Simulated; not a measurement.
# I4/m (COD entry) Ti5Te4, size series (36 atoms): support functions against a reference, part 2 of 3

Wanted: errors and times of a linear-scaling basis for I4/m (COD entry) Ti5Te4, size series (36 atoms). A setting counts as converged where the r.m.s. difference of forces stays under 1 % of the r.m.s. force.

Kohn-Sham DFT, PBE, PAW (set soft_2), plane waves.

The cell: 20 Ti and 16 Te. The main run has no spin polarisation. No spin–orbit coupling is included.

So far. Step 4 (Support functions medium): Forces differ from the reference by 0.46 meV/Å r.m.s., 0.097 % of their size, well within a tolerance of 1 %; the energy by +0.13 meV/atom. It took 2.9 times the reference's time (shared host, so rough). The two runs also began from different starting densities, which bears on cycles and time. Step 5 (Support functions low): Forces differ from the reference by 0.49 meV/Å r.m.s., 0.10 % of their size, well within a tolerance of 1 %; the energy by +0.13 meV/atom.

### 6. Support functions high

The cell is solved in localised support functions. The level high gives here a grid of 60×60×48 points and a radius of 4.94 Å. Besides, the program derives a nominal cutoff of 420 eV for this run, against the reference's 750.

This step: Kohn-Sham DFT, PBE, PAW (set soft_2), localised support functions (high).

Contents of input.yaml:

```yaml
crystal:
  lattice:
    - [10.164, 0.0, 0.0]
    - [0.0, 10.164, 0.0]
    - [0.0, 0.0, 7.544]
  atoms:
    [... the 36 atom lines of step 2 ...]
kpoints:
  mp_grid: { grid: [1, 1, 2] }
hamiltonian:
  xc: pbe
scf:
  occupations: { method: gaussian, width: 0.05 }
  eigensolver: { kind: { support_functions: { accuracy: high } } }
  max_iter: 150
output:
  forces: true
```

Launch:

```sh
dft run input.yaml --threads 4 --pin off --max-ram 8192MiB --backend cpu --events-out ev --progress --plain --runs-dir out
```

Numbers of over 12 decimals in the logs are rounded to 6 here.

Output:

```text
[...]
Crystal: 36 atoms, lattice volume = 779.347 Å³
Basis set: ecut = 420 eV, 15185 PW (Γ), exchange–correlation on 150×150×120 points (8 copies of the dense FFT grid, shifted against one another)
Bands: 298, of which v1, the nominal top of the filled ones, is band 248 counted from 1 (247 counted from 0)
Symmetry: 1 space group operations
k-points: 2
[...]
Eigensolver: Support functions (high, 60×60×48 points, laid for a spacing of at most 0.171373 Å, radius 4.938394 Å, 0 species' potentials softened for the grid, 2 wholly corrected for its errors in the mean over positions, 2 with the egg-box correction, energy correction by stochastic trace)
[...]
SCF iter   1: F=—  HF=-161744.774228 eV  |F-HF|=—  |Δ(HF+E_count)|=         —  Δρ=1.35e-1  dr2=5.94e2  ethr=1.00e-1
[...]
SCF iter  16: F=—  HF=-161696.437175 eV  |F-HF|=—  |Δ(HF+E_count)|=   4.38e-5  Δρ=7.49e-7  dr2=5.32e-9  ethr=8.41e-12  κ⁻¹=1.1e-5(r=7)
SCF iter  17: F=-161696.437212 eV  HF=-161696.437212 eV  |F-HF|=1.11e-9  |Δ(HF+E_count)|=   3.76e-5  Δρ=3.60e-7  dr2=2.78e-9  ethr=1.07e-12
SCF 1 converged in 17 iterations: F = -161696.437821 eV  dr2 = 2.78e-9
[...]
SCF converged after 17 iterations
[...]
Free energy (F): -161696.437821 eV
[...]
Internal energy: -161696.340210 eV  (E = F + TS)
E sigma→0 (E₀):  -161696.389016 eV
Entropy (-TS):   -0.097611 eV (-2.711 meV/atom)
Fermi energy:    13.017248 eV
[...]
Σ components = -161696.437821   (vs F -161696.437821, Δ=0.00e0)
--- Forces (eV/Å), atoms counted from 1 ---
  atom   1  Ti    -0.10854914    -0.30935806    -0.00772291
  atom   2  Ti    -1.02274816    -0.20795212     0.11997902
  atom   3  Ti    -0.32254595    -0.08002297     0.43314339
  atom   4  Ti     0.68392442     0.23004802     0.50788874
[...]
atom  36  Te    -0.29735262     0.09472582    -0.47514025
  max |Σ_I F_I| component: 1.69e-4 eV/Å
--- Band table (eV) ---
[...]
```

The job ended after 4.3 min (4 threads of Arm Neoverse V2, shared host; peak memory 4.8 GiB; 17 min of CPU time).

Keys that differ from the reference: basis.ecutwfc removed, support_functions.accuracy = "high" and scf.max_iter = 150.

Forces differ from the reference by 0.05 meV/Å r.m.s., 0.011 % of their size, well within a tolerance of 1 %; the energy by -0.17 meV/atom. It took 11 times the reference's time (shared host, so rough). The two runs also began from different starting densities, which bears on cycles and time.

### 7. Support functions medium, radius 4.0 Å

The radius confines each support function; a larger one gives more freedom and more work per atom. Besides, the program derives a nominal cutoff of 420 eV for this run, against the reference's 750.

This step: Kohn-Sham DFT, PBE, PAW (set soft_2), localised support functions (medium).

input.yaml, the sections that differ from step 6:

```yaml
scf:
  occupations: { method: gaussian, width: 0.05 }
  eigensolver: { kind: { support_functions: { accuracy: medium, radius: 4.0 } } }
  max_iter: 150
# crystal, kpoints, hamiltonian, output: as in step 6
```

Output:

```text
[...]
Crystal: 36 atoms, lattice volume = 779.347 Å³
Basis set: ecut = 420 eV, 15185 PW (Γ), exchange–correlation on 144×144×108 points (8 copies of the dense FFT grid, shifted against one another)
Bands: 298, of which v1, the nominal top of the filled ones, is band 248 counted from 1 (247 counted from 0)
Symmetry: 1 space group operations
k-points: 2
[...]
SCF iter   1: F=—  HF=-161743.262916 eV  |F-HF|=—  |Δ(HF+E_count)|=         —  Δρ=1.34e-1  dr2=5.93e2  ethr=1.00e-1
[...]
SCF iter  12: F=—  HF=-161696.407549 eV  |F-HF|=—  |Δ(HF+E_count)|=   1.33e-3  Δρ=1.42e-5  dr2=3.31e-6  ethr=3.03e-9  κ⁻¹=3.1e-6(r=7)
SCF iter  13: F=-161696.408651 eV  HF=-161696.408651 eV  |F-HF|=1.46e-7  |Δ(HF+E_count)|=   1.10e-3  Δρ=5.26e-6  dr2=5.79e-7  ethr=6.67e-10
SCF 1 converged in 13 iterations: F = -161696.426734 eV  dr2 = 5.79e-7
[...]
SCF converged after 13 iterations
[...]
Free energy (F): -161696.426734 eV
[...]
Internal energy: -161696.329787 eV  (E = F + TS)
E sigma→0 (E₀):  -161696.378261 eV
Entropy (-TS):   -0.096946 eV (-2.693 meV/atom)
Fermi energy:    13.017817 eV
[...]
Σ components = -161696.426734   (vs F -161696.426734, Δ=0.00e0)
--- Forces (eV/Å), atoms counted from 1 ---
  atom   1  Ti    -0.10868513    -0.30950891    -0.00812168
  atom   2  Ti    -1.02166400    -0.20741416     0.12034194
  atom   3  Ti    -0.32107752    -0.07916620     0.43265351
  atom   4  Ti     0.68359524     0.23017116     0.50746722
[...]
atom  36  Te    -0.29579409     0.09397204    -0.47484441
  max |Σ_I F_I| component: 2.24e-3 eV/Å
--- Band table (eV) ---
[...]
```

Elapsed: 58 s, on 4 threads; peak memory 2.1 GiB; 3.8 min of CPU time.

Keys that differ from the reference: basis.ecutwfc removed, support_functions.accuracy = "medium", support_functions.radius = 4.0 and scf.max_iter = 150.

Forces differ from the reference by 0.67 meV/Å r.m.s., 0.14 % of their size, well within a tolerance of 1 %; the energy by +0.14 meV/atom. It took 2.6 times the reference's time (shared host, so rough). The two runs also began from different starting densities, which bears on cycles and time.

### 8. Support functions medium, radius 4.33 Å

The radius confines each support function; a larger one gives more freedom and more work per atom. Besides, the program derives a nominal cutoff of 420 eV for this run, against the reference's 750.

input.yaml, the sections that differ from step 7:

```yaml
scf:
  occupations: { method: gaussian, width: 0.05 }
  eigensolver: { kind: { support_functions: { accuracy: medium, radius: 4.33 } } }
  max_iter: 150
# crystal, kpoints, hamiltonian, output: as in step 7
```

Output:

```text
[...]
Crystal: 36 atoms, lattice volume = 779.347 Å³
Basis set: ecut = 420 eV, 15185 PW (Γ), exchange–correlation on 144×144×108 points (8 copies of the dense FFT grid, shifted against one another)
Bands: 298, of which v1, the nominal top of the filled ones, is band 248 counted from 1 (247 counted from 0)
Symmetry: 1 space group operations
k-points: 2
[...]
SCF iter   1: F=—  HF=-161744.207834 eV  |F-HF|=—  |Δ(HF+E_count)|=         —  Δρ=1.35e-1  dr2=5.93e2  ethr=1.00e-1
[...]
SCF iter  12: F=—  HF=-161696.421753 eV  |F-HF|=—  |Δ(HF+E_count)|=   4.95e-4  Δρ=1.46e-5  dr2=3.36e-6  ethr=2.95e-9  κ⁻¹=2.7e-6(r=7)
SCF iter  13: F=-161696.422147 eV  HF=-161696.422147 eV  |F-HF|=1.05e-7  |Δ(HF+E_count)|=   3.94e-4  Δρ=5.13e-6  dr2=5.34e-7  ethr=6.78e-10
SCF 1 converged in 13 iterations: F = -161696.427333 eV  dr2 = 5.34e-7
[...]
SCF converged after 13 iterations
[...]
Free energy (F): -161696.427333 eV
[...]
Internal energy: -161696.329875 eV  (E = F + TS)
E sigma→0 (E₀):  -161696.378604 eV
Entropy (-TS):   -0.097458 eV (-2.707 meV/atom)
Fermi energy:    13.017346 eV
[...]
Σ components = -161696.427333   (vs F -161696.427333, Δ=0.00e0)
--- Forces (eV/Å), atoms counted from 1 ---
  atom   1  Ti    -0.10871979    -0.30928837    -0.00771288
  atom   2  Ti    -1.02206921    -0.20739314     0.12005139
  atom   3  Ti    -0.32172481    -0.08005986     0.43315454
  atom   4  Ti     0.68332690     0.23005913     0.50783811
[...]
atom  36  Te    -0.29734164     0.09458022    -0.47509895
  max |Σ_I F_I| component: 1.13e-3 eV/Å
--- Band table (eV) ---
[...]
```

Wall time 76 s (4 threads); peak memory 2.5 GiB; 4.9 min of CPU time.

Keys that differ from the reference: basis.ecutwfc removed, support_functions.accuracy = "medium", support_functions.radius = 4.33 and scf.max_iter = 150.

Forces differ from the reference by 0.29 meV/Å r.m.s., 0.060 % of their size, well within a tolerance of 1 %; the energy by +0.12 meV/atom. It took 3.4 times the reference's time (shared host, so rough). The two runs also began from different starting densities, which bears on cycles and time.

### 9. Support functions medium, radius 4.62 Å

The radius confines each support function; a larger one gives more freedom and more work per atom. Besides, the program derives a nominal cutoff of 420 eV for this run, against the reference's 750.

input.yaml, the sections that differ from step 8:

```yaml
scf:
  occupations: { method: gaussian, width: 0.05 }
  eigensolver: { kind: { support_functions: { accuracy: medium, radius: 4.62 } } }
  max_iter: 150
# crystal, kpoints, hamiltonian, output: as in step 8
```

Output:

```text
[...]
Crystal: 36 atoms, lattice volume = 779.347 Å³
Basis set: ecut = 420 eV, 15185 PW (Γ), exchange–correlation on 144×144×108 points (8 copies of the dense FFT grid, shifted against one another)
Bands: 298, of which v1, the nominal top of the filled ones, is band 248 counted from 1 (247 counted from 0)
Symmetry: 1 space group operations
k-points: 2
[...]
SCF iter   1: F=—  HF=-161744.601354 eV  |F-HF|=—  |Δ(HF+E_count)|=         —  Δρ=1.35e-1  dr2=5.93e2  ethr=1.00e-1
[...]
SCF iter  12: F=—  HF=-161696.425153 eV  |F-HF|=—  |Δ(HF+E_count)|=   2.50e-4  Δρ=1.60e-5  dr2=4.11e-6  ethr=3.44e-9  κ⁻¹=2.8e-6(r=7)
SCF iter  13: F=-161696.425346 eV  HF=-161696.425346 eV  |F-HF|=1.42e-7  |Δ(HF+E_count)|=   1.93e-4  Δρ=5.44e-6  dr2=6.60e-7  ethr=8.28e-10
SCF 1 converged in 13 iterations: F = -161696.427392 eV  dr2 = 6.60e-7
[...]
SCF converged after 13 iterations
[...]
Free energy (F): -161696.427392 eV
[...]
Internal energy: -161696.329807 eV  (E = F + TS)
E sigma→0 (E₀):  -161696.378599 eV
Entropy (-TS):   -0.097585 eV (-2.711 meV/atom)
Fermi energy:    13.017234 eV
[...]
Σ components = -161696.427392   (vs F -161696.427392, Δ=0.00e0)
--- Forces (eV/Å), atoms counted from 1 ---
  atom   1  Ti    -0.10881596    -0.30920488    -0.00779252
  atom   2  Ti    -1.02203789    -0.20751682     0.12008835
  atom   3  Ti    -0.32218426    -0.08000954     0.43323093
  atom   4  Ti     0.68347043     0.23015190     0.50791027
[...]
atom  36  Te    -0.29728315     0.09464933    -0.47511911
  max |Σ_I F_I| component: 1.64e-3 eV/Å
--- Band table (eV) ---
[...]
```

Elapsed: 97 s, on 4 threads; peak memory 2.8 GiB; 6.3 min of CPU time.

Keys that differ from the reference: basis.ecutwfc removed, support_functions.accuracy = "medium", support_functions.radius = 4.62 and scf.max_iter = 150.

Forces differ from the reference by 0.23 meV/Å r.m.s., 0.048 % of their size, well within a tolerance of 1 %; the energy by +0.12 meV/atom. It took 4.3 times the reference's time (shared host, so rough). The two runs also began from different starting densities, which bears on cycles and time.

### 10. Support functions medium, radius 4.95 Å

The radius confines each support function; a larger one gives more freedom and more work per atom. Besides, the program derives a nominal cutoff of 420 eV for this run, against the reference's 750.

input.yaml, the sections that differ from step 9:

```yaml
scf:
  occupations: { method: gaussian, width: 0.05 }
  eigensolver: { kind: { support_functions: { accuracy: medium, radius: 4.95 } } }
  max_iter: 150
# crystal, kpoints, hamiltonian, output: as in step 9
```

Output:

```text
[...]
Crystal: 36 atoms, lattice volume = 779.347 Å³
Basis set: ecut = 420 eV, 15185 PW (Γ), exchange–correlation on 144×144×108 points (8 copies of the dense FFT grid, shifted against one another)
Bands: 298, of which v1, the nominal top of the filled ones, is band 248 counted from 1 (247 counted from 0)
Symmetry: 1 space group operations
k-points: 2
[...]
SCF iter   1: F=—  HF=-161744.767314 eV  |F-HF|=—  |Δ(HF+E_count)|=         —  Δρ=1.35e-1  dr2=5.94e2  ethr=1.00e-1
[...]
SCF iter  13: F=—  HF=-161696.426604 eV  |F-HF|=—  |Δ(HF+E_count)|=   8.05e-5  Δρ=5.75e-6  dr2=7.70e-7  ethr=9.09e-10  κ⁻¹=3.1e-6(r=7)
SCF iter  14: F=-161696.426604 eV  HF=-161696.426604 eV  |F-HF|=1.21e-7  |Δ(HF+E_count)|=   5.77e-8  Δρ=3.71e-6  dr2=3.09e-7  ethr=1.55e-10
SCF 1 converged in 14 iterations: F = -161696.427444 eV  dr2 = 3.09e-7
[...]
SCF converged after 14 iterations
[...]
Free energy (F): -161696.427444 eV
[...]
Internal energy: -161696.329834 eV  (E = F + TS)
E sigma→0 (E₀):  -161696.378639 eV
Entropy (-TS):   -0.097610 eV (-2.711 meV/atom)
Fermi energy:    13.017229 eV
[...]
Σ components = -161696.427444   (vs F -161696.427444, Δ=0.00e0)
--- Forces (eV/Å), atoms counted from 1 ---
  atom   1  Ti    -0.10880020    -0.30913090    -0.00772113
  atom   2  Ti    -1.02196715    -0.20750158     0.12011670
  atom   3  Ti    -0.32215888    -0.08013266     0.43319046
  atom   4  Ti     0.68353310     0.23008785     0.50792266
[...]
atom  36  Te    -0.29726563     0.09470826    -0.47511236
  max |Σ_I F_I| component: 2.32e-3 eV/Å
--- Band table (eV) ---
[...]
```

It took 2.2 min on 4 threads; peak memory 3.2 GiB.

Keys that differ from the reference: basis.ecutwfc removed, support_functions.accuracy = "medium", support_functions.radius = 4.95 and scf.max_iter = 150.

Forces differ from the reference by 0.22 meV/Å r.m.s., 0.046 % of their size, well within a tolerance of 1 %; the energy by +0.12 meV/atom. It took 5.8 times the reference's time (shared host, so rough). The two runs also began from different starting densities, which bears on cycles and time.

### 11. Support functions medium, radius 5.57 Å

The radius confines each support function; a larger one gives more freedom and more work per atom. Besides, the program derives a nominal cutoff of 420 eV for this run, against the reference's 750.

input.yaml, the sections that differ from step 10:

```yaml
scf:
  occupations: { method: gaussian, width: 0.05 }
  eigensolver: { kind: { support_functions: { accuracy: medium, radius: 5.57 } } }
  max_iter: 150
# crystal, kpoints, hamiltonian, output: as in step 10
```

Output:

```text
[...]
Crystal: 36 atoms, lattice volume = 779.347 Å³
Basis set: ecut = 420 eV, 15185 PW (Γ), exchange–correlation on 144×144×108 points (8 copies of the dense FFT grid, shifted against one another)
Bands: 298, of which v1, the nominal top of the filled ones, is band 248 counted from 1 (247 counted from 0)
Symmetry: 1 space group operations
k-points: 2
[...]
SCF iter   1: F=—  HF=-161744.786765 eV  |F-HF|=—  |Δ(HF+E_count)|=         —  Δρ=1.35e-1  dr2=5.95e2  ethr=1.00e-1
[...]
SCF iter  12: F=—  HF=-161696.427248 eV  |F-HF|=—  |Δ(HF+E_count)|=   2.95e-5  Δρ=1.16e-5  dr2=1.59e-6  ethr=1.35e-9  κ⁻¹=2.2e-6(r=7)
SCF iter  13: F=-161696.427248 eV  HF=-161696.427248 eV  |F-HF|=1.85e-7  |Δ(HF+E_count)|=   1.65e-7  Δρ=5.58e-6  dr2=3.84e-7  ethr=3.21e-10
SCF 1 converged in 13 iterations: F = -161696.427448 eV  dr2 = 3.84e-7
[...]
SCF converged after 13 iterations
[...]
Free energy (F): -161696.427448 eV
[...]
Internal energy: -161696.329835 eV  (E = F + TS)
E sigma→0 (E₀):  -161696.378641 eV
Entropy (-TS):   -0.097613 eV (-2.711 meV/atom)
Fermi energy:    13.017211 eV
[...]
Σ components = -161696.427448   (vs F -161696.427448, Δ=0.00e0)
--- Forces (eV/Å), atoms counted from 1 ---
  atom   1  Ti    -0.10876974    -0.30916683    -0.00771249
  atom   2  Ti    -1.02197233    -0.20742313     0.12007462
  atom   3  Ti    -0.32204993    -0.08010479     0.43314123
  atom   4  Ti     0.68344196     0.23022813     0.50783870
[...]
atom  36  Te    -0.29722910     0.09470091    -0.47509314
  max |Σ_I F_I| component: 2.14e-3 eV/Å
--- Band table (eV) ---
[...]
```

Run time: 3.7 min. Hardware: 4 threads; peak memory 4.1 GiB; 15 min of CPU time.

Keys that differ from the reference: basis.ecutwfc removed, support_functions.accuracy = "medium", support_functions.radius = 5.57 and scf.max_iter = 150.

Forces differ from the reference by 0.24 meV/Å r.m.s., 0.050 % of their size, well within a tolerance of 1 %; the energy by +0.12 meV/atom. It took 9.9 times the reference's time (shared host, so rough). The two runs also began from different starting densities, which bears on cycles and time.

### 12. Support functions medium, radius 6.19 Å

The radius confines each support function; a larger one gives more freedom and more work per atom. Besides, the program derives a nominal cutoff of 420 eV for this run, against the reference's 750.

input.yaml, the sections that differ from step 11:

```yaml
scf:
  occupations: { method: gaussian, width: 0.05 }
  eigensolver: { kind: { support_functions: { accuracy: medium, radius: 6.19 } } }
  max_iter: 150
# crystal, kpoints, hamiltonian, output: as in step 11
```

Output:

```text
[...]
Crystal: 36 atoms, lattice volume = 779.347 Å³
Basis set: ecut = 420 eV, 15185 PW (Γ), exchange–correlation on 144×144×108 points (8 copies of the dense FFT grid, shifted against one another)
Bands: 298, of which v1, the nominal top of the filled ones, is band 248 counted from 1 (247 counted from 0)
Symmetry: 1 space group operations
k-points: 2
[...]
SCF iter   1: F=—  HF=-161744.710638 eV  |F-HF|=—  |Δ(HF+E_count)|=         —  Δρ=1.35e-1  dr2=5.95e2  ethr=1.00e-1
[...]
SCF iter  12: F=—  HF=-161696.427390 eV  |F-HF|=—  |Δ(HF+E_count)|=   1.28e-5  Δρ=1.14e-5  dr2=1.35e-6  ethr=1.01e-9  κ⁻¹=2.3e-6(r=7)
SCF iter  13: F=-161696.427390 eV  HF=-161696.427390 eV  |F-HF|=1.09e-7  |Δ(HF+E_count)|=   1.68e-7  Δρ=5.15e-6  dr2=3.82e-7  ethr=2.72e-10
SCF 1 converged in 13 iterations: F = -161696.427449 eV  dr2 = 3.82e-7
[...]
SCF converged after 13 iterations
[...]
Free energy (F): -161696.427449 eV
[...]
Internal energy: -161696.329836 eV  (E = F + TS)
E sigma→0 (E₀):  -161696.378642 eV
Entropy (-TS):   -0.097613 eV (-2.711 meV/atom)
Fermi energy:    13.017209 eV
[...]
Σ components = -161696.427449   (vs F -161696.427449, Δ=0.00e0)
--- Forces (eV/Å), atoms counted from 1 ---
  atom   1  Ti    -0.10878492    -0.30916333    -0.00771919
  atom   2  Ti    -1.02197751    -0.20742502     0.12009239
  atom   3  Ti    -0.32207959    -0.08010977     0.43315014
  atom   4  Ti     0.68345468     0.23021912     0.50787730
[...]
atom  36  Te    -0.29722833     0.09471243    -0.47509738
  max |Σ_I F_I| component: 2.07e-3 eV/Å
--- Band table (eV) ---
[...]
```

Elapsed: 6.4 min, on 4 threads; peak memory 5.3 GiB.

Keys that differ from the reference: basis.ecutwfc removed, support_functions.accuracy = "medium", support_functions.radius = 6.19 and scf.max_iter = 150.

Forces differ from the reference by 0.23 meV/Å r.m.s., 0.048 % of their size, well within a tolerance of 1 %; the energy by +0.12 meV/atom. It took 17 times the reference's time (shared host, so rough). The two runs also began from different starting densities, which bears on cycles and time.

### 13. Cost against change

Each row is set against the plane-wave reference (Kohn-Sham DFT, PBE, PAW (set soft_2), plane waves; r.m.s. force component 0.476 eV/Å). Energies are set beside the reference only for runs with its functional, potentials and electron count. Times are for 4 threads of Arm Neoverse V2, shared host. The reference's time includes the DOS, the stress and grids, which some other runs skip.

| run | Δ force, r.m.s. (meV/Å) | share of r.m.s. force (%) | Δ energy (meV/atom) | cycles | time | host memory (GiB) |
| --- | --- | --- | --- | --- | --- | --- |
| reference | - | - | - | 11 | 18 s | 2.3 |
| plane waves at 750 eV (750 eV) | 0.511 | 0.107 | -1.38 | 11 | 23 s | 5.1 |

### 14. The ladder side by side

Differences are against the run with plane waves at 750 eV (Kohn-Sham DFT, PBE, PAW (set soft_2), plane waves), whose r.m.s. force component is 0.476 eV/Å. Energies are set beside the reference only for runs with its functional, potentials and electron count. Times are for 4 threads of Arm Neoverse V2, shared host.

```csv
run,"Δ force, r.m.s. (meV/Å)",share of r.m.s. force (%),Δ energy (meV/atom),cycles,time,host memory (GiB)
reference,-,-,-,11,23 s,5.1
support functions medium,0.463,0.0973,0.131,13,65 s,2.3
support functions low,0.488,0.102,0.132,12,60 s,2.3
support functions high,0.05,0.0105,-0.168,17,4.3 min,4.8
"support functions medium, radius 4.0 Å",0.673,0.141,0.140,13,58 s,2.1
"support functions medium, radius 4.33 Å",0.287,0.0603,0.123,13,76 s,2.5
"support functions medium, radius 4.62 Å",0.229,0.0481,0.122,13,97 s,2.8
"support functions medium, radius 4.95 Å",0.219,0.0459,0.120,14,2.2 min,3.2
"support functions medium, radius 5.57 Å",0.237,0.0498,0.120,13,3.7 min,4.1
"support functions medium, radius 6.19 Å",0.23,0.0483,0.120,13,6.4 min,5.3
```

(Continued in part 3 of 3.)

[Logs are printed without paths, hosts, clocks, repeated set-up lines and the standing remarks that a program may print on its own settings, such as how far it seeks lower states.]

[Hosts, paths, dates, database ids (printed as entryN), source tags and the programs' standing remarks are cut or masked in the printed files.]
